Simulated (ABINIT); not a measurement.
## Quasiparticle gap of Ca2Ge (Fm-3m) in ABINIT

How does a plane-wave GW calculation on Ca2Ge (Fm-3m) run from the first input to the gap?

Main program and level: ABINIT 10.8.3; LDA and many-body steps on it, plane waves.

### 1. Starting point

The structure is cubic, space group Fm-3m (No. 225). The conventional cell has a = 7.187 Å, b = 7.187 Å, c = 7.187 Å, α = 90.00°, β = 90.00°, γ = 90.00°. Nearest to Ca lie 4 Ge at 3.11 Å. Nearest to Ge lie 8 Ca at 3.11 Å. Farther neighbours are not listed.

The cell and positions are those that the Materials Project relaxed with its own functionals (PBE, PBE+U or r2SCAN), kept fixed.

### 2. Ground state

This step: ABINIT 10.8.3; DFT, LDA, plane waves, norm-conserving pseudopotentials.

The ground-state density comes first.

run.abi reads:

```
acell 3*1.0 Angstrom
rprim 
  -0.000000000000 3.593705330000 3.593705330000
  3.593705330000 -0.000000000000 3.593705330000
  3.593705330000 3.593705330000 -0.000000000000
ntypat 2
znucl 20 32
natom 3
typat 1 1 2
xred 
  0.750000000000 0.750000000000 0.750000000000
  0.250000000000 0.250000000000 0.250000000000
  0.000000000000 0.000000000000 0.000000000000
pp_dirpath "pseudos"
pseudos "Ca.upf, Ge.upf"
ecut 35
ngkpt 6 6 6
nshiftk 1
shiftk 0 0 0
kptopt 1
chksymbreak 0
nband 22
occopt 1
tolvrs 1e-10
nstep 60
prtwf 0
optforces 0
optstress 0
indata_prefix "in"
outdata_prefix "out"
tmpdata_prefix "tmp"
```

Run with:

```
$ OMP_NUM_THREADS=1 mpirun -n 4 abinit run.abi > log
```

Numbers of over 12 decimals in the logs are rounded to 6 here.

The log of the run:

```text
.Version 10.8.3 of ABINIT. v10.8.2 released Aug 2026.

 Symmetries : space group Fm -3 m (#225); Bravais cF (face-center cubic)
================================================================================
 Values of the parameters that define the memory need of the present run
     intxc =       0    ionmov =       0      iscf =       7    lmnmax =       6
     lnmax =       6     mgfft =      54  mpssoang =       3    mqgrid =    3001
     natom =       3  nloc_mem =       1    nspden =       1   nspinor =       1
    nsppol =       1      nsym =      48    n1xccc =    2501    ntypat =       2
    occopt =       1   xclevel =       1
-    mband =          22        mffmem =           1         mkmem =           4
       mpw =        6233          nfft =      157464          nkpt =          16
================================================================================
  Rough estimation (10% accuracy) of disk space for files :
================================================================================

--------------------------------------------------------------------------------
------------- Echo of variables that govern the present computation ------------
--------------------------------------------------------------------------------
 -outvars: echo values of preprocessed input variables --------
            acell      1.8897261259E+00  1.8897261259E+00  1.8897261259E+00 Bohr

      chksymbreak           0
             ecut      3.50000000E+01 Hartree
-          fftalg         312

              ixc       -1012
              kpt      0.00000000E+00  0.00000000E+00  0.00000000E+00
                       1.66666667E-01  0.00000000E+00  0.00000000E+00
                       3.33333333E-01  0.00000000E+00  0.00000000E+00
                       5.00000000E-01  0.00000000E+00  0.00000000E+00
                       1.66666667E-01  1.66666667E-01  0.00000000E+00
                       3.33333333E-01  1.66666667E-01  0.00000000E+00
                       5.00000000E-01  1.66666667E-01  0.00000000E+00
                      -3.33333333E-01  1.66666667E-01  0.00000000E+00
                      -1.66666667E-01  1.66666667E-01  0.00000000E+00
   [... 5 further rows ...]
                      -3.33333333E-01  3.33333333E-01  1.66666667E-01
                      -3.33333333E-01  5.00000000E-01  1.66666667E-01
         kptrlatt        6    0    0      0    6    0      0    0    6
          kptrlen      5.76245543E+01
P           mkmem           4
            natom           3
            nband          22
            ngfft          54      54      54
             nkpt          16
            nstep          60
             nsym          48
           ntypat           2
              occ      2.000000  2.000000  2.000000  2.000000  2.000000  2.000000
                       2.000000  2.000000  2.000000  2.000000  2.000000  2.000000
                       2.000000  2.000000  2.000000  2.000000  2.000000  0.000000
                       0.000000  0.000000  0.000000  0.000000
        optforces           0
        optstress           0
            prtwf           0
            rprim     -0.0000000000E+00  3.5937053300E+00  3.5937053300E+00
[...]
spgroup         225

           tolvrs      1.00000000E-10

             xred      7.5000000000E-01  7.5000000000E-01  7.5000000000E-01
[...]
znucl       20.00000   32.00000

================================================================================

 chkinp: Checking input parameters for consistency.

================================================================================
== DATASET  1 ==================================================================
-   mpi_nproc: 4, omp_nthreads: 1 (-1 if OMP is not activated)

--- !DatasetInfo
iteration_state: {dtset: 1, }
dimensions: {natom: 3, nkpt: 16, mband: 22, nsppol: 1, nspinor: 1, nspden: 1, mpw: 6233, }
cutoff_energies: {ecut:  35.0, pawecutdg:  -1.0, }
electrons: {nelect:   3.40000000E+01, charge:   0.00000000E+00, occopt:   1.00000000E+00, tsmear:   1.00000000E-02, }

 Real(R)+Recip(G) space primitive vectors, cartesian coordinates (Bohr,Bohr^-1):
 R(1)=  0.0000000  6.7911189  6.7911189  G(1)= -0.0736256  0.0736256  0.0736256
 R(2)=  6.7911189  0.0000000  6.7911189  G(2)=  0.0736256 -0.0736256  0.0736256
 R(3)=  6.7911189  6.7911189  0.0000000  G(3)=  0.0736256  0.0736256 -0.0736256
 Unit cell volume ucvol=  6.2640323E+02 bohr^3
 Angles (23,13,12)=  6.00000000E+01  6.00000000E+01  6.00000000E+01 degrees

 getcut: wavevector=  0.0000  0.0000  0.0000  ngfft=  54  54  54
         ecut(hartree)=     35.000   => boxcut(ratio)=   2.11197

--- Pseudopotential description ------------------------------------------------
- Ca Generated using ONCVPSP code by D. R. Hamann
- 20.00000  10.00000  180309                  znucl, zion, pspdat
12 -1012 2 -1 1724                            pspcod,pspxc,lmax,lloc,mmax
     nproj     2     2     2
  pspatm : epsatm=   12.51424511
         --- l  ekb(1:nproj) -->
[...]
pspatm: atomic psp has been read  and splines computed

- Ge Generated using ONCVPSP code by D. R. Hamann
- 32.00000  14.00000  201201                  znucl, zion, pspdat
12 -1012 2 -1 1524                            pspcod,pspxc,lmax,lloc,mmax
     nproj     2     2     2
  pspatm : epsatm=   30.29532310
         --- l  ekb(1:nproj) -->
[...]
pspatm: atomic psp has been read  and splines computed

   1.88100965E+03                                ecore*ucvol(ha*bohr**3)
--------------------------------------------------------------------------------

_setup2: Arith. and geom. avg. npw (full set) are    6194.023    6194.005

================================================================================

--- !BeginCycle
iteration_state: {dtset: 1, }
solver: {iscf: 7, nstep: 60, nline: 4, wfoptalg: 0, }
tolerances: {tolvrs: 1.00E-10, }

     iter   Etot(hartree)      deltaE(h)  residm     vres2
 ETOT  1  -164.01960293935    -1.640E+02 8.261E-01 1.338E+03
 ETOT  2  -166.19657673725    -2.177E+00 5.351E-02 4.190E+03
 ETOT  3  -166.54000238966    -3.434E-01 2.996E-02 1.018E+03
 ETOT  4  -166.64799713303    -1.080E-01 1.303E-02 3.869E+01
 ETOT  5  -166.65273300215    -4.736E-03 5.677E-03 3.563E+00
 ETOT  6  -166.65308371441    -3.507E-04 5.694E-03 8.042E-02
 ETOT  7  -166.65309157328    -7.859E-06 2.897E-03 1.036E-02
 ETOT  8  -166.65309236975    -7.965E-07 1.988E-03 1.500E-02
 ETOT  9  -166.65309382720    -1.457E-06 9.053E-04 3.667E-04
 ETOT 10  -166.65309387311    -4.591E-08 9.929E-04 7.417E-07
 ETOT 11  -166.65309387382    -7.164E-10 4.367E-04 1.004E-06
 ETOT 12  -166.65309387398    -1.551E-10 4.783E-04 2.694E-07
 ETOT 13  -166.65309387401    -3.300E-11 2.928E-04 2.795E-09
 ETOT 14  -166.65309387401     1.279E-12 3.000E-04 8.710E-10
 ETOT 15  -166.65309387400     5.258E-12 1.869E-04 2.960E-10
 ETOT 16  -166.65309387402    -1.648E-11 1.847E-04 2.361E-12

 At SCF step   16       vres2   =  2.36E-12 < tolvrs=  1.00E-10 =>converged.

--- !ResultsGS
iteration_state: {dtset: 1, }
comment   : Summary of ground state results
lattice_vectors:
- [ -0.0000000,   6.7911189,   6.7911189, ]
- [  6.7911189,  -0.0000000,   6.7911189, ]
- [  6.7911189,   6.7911189,  -0.0000000, ]
lattice_lengths: [   9.60409,    9.60409,    9.60409, ]
lattice_angles: [ 60.000,  60.000,  60.000, ] # degrees, (23, 13, 12)
lattice_volume:   6.2640323E+02
convergence: {deltae: -1.648E-11, res2:  2.361E-12, residm:  1.847E-04, diffor:  0.000E+00, }
etotal    :  -1.66653094E+02
entropy   :   0.00000000E+00
fermie    :   1.26399375E-01
cartesian_stress_tensor: null
pressure_GPa: null
xred      :
- [  7.5000E-01,   7.5000E-01,   7.5000E-01, Ca]
- [  2.5000E-01,   2.5000E-01,   2.5000E-01, Ca]
- [  0.0000E+00,   0.0000E+00,   0.0000E+00, Ge]
cartesian_forces: null
force_length_stats: {min: null, max: null, mean: null, }

 Integrated electronic density in atomic spheres:
 ------------------------------------------------
 Atom  Sphere_radius  Integrated_density
[...]
2        2.00000          7.58149502
    3        2.00000         11.55149944
================================================================================

 ----iterations are completed or convergence reached----

 Mean square residual over all n,k,spin=   35.649E-07; max=  18.467E-05
 reduced coordinates (array xred) for    3 atoms
       0.750000000000      0.750000000000      0.750000000000
       0.250000000000      0.250000000000      0.250000000000
       0.000000000000      0.000000000000      0.000000000000
 rms dE/dt=  0.0000E+00; max dE/dt=  0.0000E+00; dE/dt below (all hartree)
    1       0.000000000000      0.000000000000      0.000000000000
    2       0.000000000000      0.000000000000      0.000000000000
    3       0.000000000000      0.000000000000      0.000000000000

 cartesian coordinates (angstrom) at end:
    1      5.390558     5.390558     5.390558
    2      1.796853     1.796853     1.796853
    3      0.000000     0.000000     0.000000
 length scales=  1.889726125908  1.889726125908  1.889726125908 bohr
              =  1.000000000000  1.000000000000  1.000000000000 angstroms
 prteigrs : about to open file out_EIG
 Fermi (or HOMO) energy (hartree) =   0.12640   Average Vxc (hartree)=  -0.32943
 Eigenvalues (hartree) for nkpt=  16  k points:
 kpt#   1, nband= 22, wtk=  0.00463, kpt=  0.0000  0.0000  0.0000 (reduced coord)
  -1.35584   -1.35421   -0.70687   -0.70687   -0.70687   -0.70596   -0.70596   -0.66819
  -0.66819   -0.66819   -0.66360   -0.66360   -0.66360   -0.14246    0.11188    0.11188
   0.11188    0.16926    0.19299    0.19299    0.30812    0.30816
 prteigrs : prtvol=0 or 1, do not print more k-points.

--- !EnergyTerms
iteration_state     : {dtset: 1, }
comment             : Components of total free energy in Hartree
kinetic             :  9.32968010972728E+01
hartree             :  5.04537386665974E+01
xc                  : -3.59686042710462E+01
Ewald energy        : -9.13927497086778E+01
psp_core            :  3.00287348631203E+00
local_psp           : -1.46148209551923E+02
non_local_psp       : -3.98969435925553E+01
total_energy        : -1.66653093874020E+02
total_energy_eV     : -4.53486170649370E+03
band_energy         : -2.01332121229138E+01

== END DATASET(S) ==============================================================
================================================================================

 -outvars: echo values of variables after computation  --------
           etotal     -1.6665309387E+02
            nband          22
             nkpt          16
          spgroup         225
 [... the other variables as echoed above ...]

 Calculation completed.
```

The job ended after 58 s (4 MPI ranks of Arm Neoverse N1, shared host; peak memory 0.4 GiB).

This step gave:

| Quantity | Value |
| --- | --- |
| total energy | -4534.8617 eV |
| gap | 0.5483 eV |
| k of the valence top | 0.5, 0.5, 0 |
| k of the conduction bottom | 0.5, 0.5, 0 |
| least direct gap | 0.5483 eV |

The gap is direct, at (0.500, 0.500, 0.000).

### 3. Empty states on the mesh, 2×2×2 mesh, 59 bands

The sums over transitions need many empty states on a uniform mesh; this step solves for them.

run.abi: that of step 2 with these lines changed.

```diff
@@ -16,3 +16,3 @@
 ecut 35
-ngkpt 6 6 6
+ngkpt 2 2 2
 nshiftk 1
@@ -21,9 +21,10 @@
 chksymbreak 0
-nband 22
-occopt 1
-tolvrs 1e-10
+iscf -2
+irdden 1
+istwfk *1
+nband 59
+nbdbuf 4
+tolwfr 1e-09
 nstep 60
-prtwf 0
-optforces 0
-optstress 0
+prtvol 0
 indata_prefix "in"
```

The log of the run:

```text
.Version 10.8.3 of ABINIT. v10.8.2 released Aug 2026.

 Symmetries : space group Fm -3 m (#225); Bravais cF (face-center cubic)
[... echo of the input left out ...]
== DATASET  1 ==================================================================
-   mpi_nproc: 4, omp_nthreads: 1 (-1 if OMP is not activated)
-    --> not optimal distribution: autoparal keyword recommended in input file <--

--- !DatasetInfo
iteration_state: {dtset: 1, }
dimensions: {natom: 3, nkpt: 3, mband: 59, nsppol: 1, nspinor: 1, nspden: 1, mpw: 6230, }
cutoff_energies: {ecut:  35.0, pawecutdg:  -1.0, }
electrons: {nelect:   3.40000000E+01, charge:   0.00000000E+00, occopt:   1.00000000E+00, tsmear:   1.00000000E-02, }

 Real(R)+Recip(G) space primitive vectors, cartesian coordinates (Bohr,Bohr^-1):
 R(1)=  0.0000000  6.7911189  6.7911189  G(1)= -0.0736256  0.0736256  0.0736256
 R(2)=  6.7911189  0.0000000  6.7911189  G(2)=  0.0736256 -0.0736256  0.0736256
 R(3)=  6.7911189  6.7911189  0.0000000  G(3)=  0.0736256  0.0736256 -0.0736256
 Unit cell volume ucvol=  6.2640323E+02 bohr^3
 Angles (23,13,12)=  6.00000000E+01  6.00000000E+01  6.00000000E+01 degrees

 getcut: wavevector=  0.0000  0.0000  0.0000  ngfft=  54  54  54
         ecut(hartree)=     35.000   => boxcut(ratio)=   2.11197

--- Pseudopotential description ------------------------------------------------
- Ca Generated using ONCVPSP code by D. R. Hamann
- 20.00000  10.00000  180309                  znucl, zion, pspdat
12 -1012 2 -1 1724                            pspcod,pspxc,lmax,lloc,mmax
     nproj     2     2     2
  pspatm : epsatm=   12.51424511
         --- l  ekb(1:nproj) -->
             0   10.026170    0.975458
             1    2.942990    0.445396
             2   -3.490458   -1.115963
 pspatm: atomic psp has been read  and splines computed

- Ge Generated using ONCVPSP code by D. R. Hamann
- 32.00000  14.00000  201201                  znucl, zion, pspdat
12 -1012 2 -1 1524                            pspcod,pspxc,lmax,lloc,mmax
     nproj     2     2     2
  pspatm : epsatm=   30.29532310
         --- l  ekb(1:nproj) -->
[...]
pspatm: atomic psp has been read  and splines computed

--------------------------------------------------------------------------------

================================================================================
 prteigrs : about to open file out_EIG
 Non-SCF case, kpt    1 (  0.00000  0.00000  0.00000), residuals and eigenvalues=
  4.56E-10  9.57E-10  3.39E-10  3.76E-10  9.39E-10  6.17E-10  6.60E-10  2.23E-10
  3.99E-10  5.33E-10  4.62E-10  7.10E-10  8.90E-10  6.04E-10  1.21E-10  1.84E-10
  2.61E-10  4.23E-10  5.66E-10  7.51E-10  2.22E-10  4.58E-10  6.69E-10  2.22E-10
[...]
-1.3558E+00 -1.3542E+00 -7.0687E-01 -7.0687E-01 -7.0687E-01 -7.0596E-01
 -7.0596E-01 -6.6819E-01 -6.6819E-01 -6.6819E-01 -6.6360E-01 -6.6360E-01
 -6.6360E-01 -1.4246E-01  1.1188E-01  1.1188E-01  1.1188E-01  1.6926E-01
[...]
8.1699E-01  8.1699E-01  8.5671E-01  8.5671E-01  8.5671E-01  8.8440E-01
  8.8440E-01  1.0253E+00  1.0253E+00  1.0253E+00  1.0482E+00  1.0482E+00
  1.0482E+00  1.0674E+00  1.0680E+00  1.0682E+00  1.0690E+00
 prteigrs : prtvol=0 or 1, do not print more k-points.

--- !ResultsGS
iteration_state: {dtset: 1, }
comment   : Summary of ground state results
lattice_vectors:
- [ -0.0000000,   6.7911189,   6.7911189, ]
- [  6.7911189,  -0.0000000,   6.7911189, ]
- [  6.7911189,   6.7911189,  -0.0000000, ]
lattice_lengths: [   9.60409,    9.60409,    9.60409, ]
lattice_angles: [ 60.000,  60.000,  60.000, ] # degrees, (23, 13, 12)
lattice_volume:   6.2640323E+02
convergence: {deltae:  0.000E+00, res2:  0.000E+00, residm:  9.997E-10, diffor:  0.000E+00, }
etotal    :  -1.66653094E+02
entropy   :   0.00000000E+00
fermie    :   1.26399375E-01
cartesian_stress_tensor: null
pressure_GPa: null
xred      :
- [  7.5000E-01,   7.5000E-01,   7.5000E-01, Ca]
- [  2.5000E-01,   2.5000E-01,   2.5000E-01, Ca]
- [  0.0000E+00,   0.0000E+00,   0.0000E+00, Ge]
cartesian_forces: null
force_length_stats: {min: null, max: null, mean: null, }

 Integrated electronic density in atomic spheres:
 ------------------------------------------------
 Atom  Sphere_radius  Integrated_density
[...]
================================================================================

 ----iterations are completed or convergence reached----

 Mean square residual over all n,k,spin=   50.977E-11; max=  99.975E-11
 reduced coordinates (array xred) for    3 atoms
[...]
0.000000000000      0.000000000000      0.000000000000

 cartesian coordinates (angstrom) at end:
    1      5.390558     5.390558     5.390558
    2      1.796853     1.796853     1.796853
    3      0.000000     0.000000     0.000000
 length scales=  1.889726125908  1.889726125908  1.889726125908 bohr
              =  1.000000000000  1.000000000000  1.000000000000 angstroms
 prteigrs : about to open file out_EIG
 Eigenvalues (hartree) for nkpt=   3  k points:
 kpt#   1, nband= 59, wtk=  0.12500, kpt=  0.0000  0.0000  0.0000 (reduced coord)
[...]
0.74219    0.81699    0.81699    0.81699    0.85671    0.85671    0.85671    0.88440
   0.88440    1.02532    1.02532    1.02532    1.04820    1.04820    1.04820    1.06743
   1.06798    1.06825    1.06901
 prteigrs : prtvol=0 or 1, do not print more k-points.

== END DATASET(S) ==============================================================
================================================================================

 -outvars: echo values of variables after computation  --------
            nband          59
             nkpt           3
          spgroup         225
 [... the other variables as echoed above ...]

 Calculation completed.
```

Run time: 27 s. Hardware: 4 MPI ranks; peak memory 0.3 GiB; 1.8 min of CPU time.

Numbers from this step:

```yaml
gap: 0.5483 eV
k_of_the_valence_top: 0.5, 0.5, 0
k_of_the_conduction_bottom: 0.5, 0.5, 0
least_direct_gap: 0.5483 eV
k_points_computed: 3
lowest_point_of_the_top_converged_band_above_the_valence_top: 23.17 eV
```

On this mesh the gap is 0.548 eV.

[end of part 1 of 2]

[Paths, hosts, dates, memory and timing lines, banners, echoed tables and standing remarks are left out of the program output.]

[Logs are printed without paths, hosts, clocks, repeated set-up lines and the standing remarks that a program may print on its own settings, such as how far it seeks lower states.]

[Runs of the session that timed out or met a known fault of the program may be left out.]

[Hosts, paths, dates, database ids (printed as entryN), source tags and the programs' standing remarks are cut or masked in the printed files.]

[G0W0 gaps are taken among the corrected bands and points alone; a level outside them can change the order at an edge.]

[Where the unnamed code stands beside ABINIT at settings called matched, ABINIT's density can come from a denser mesh and the files from another edition; pairs whose starting gaps differed by over 0.03 eV were left out, so agreement reads better than it is.]
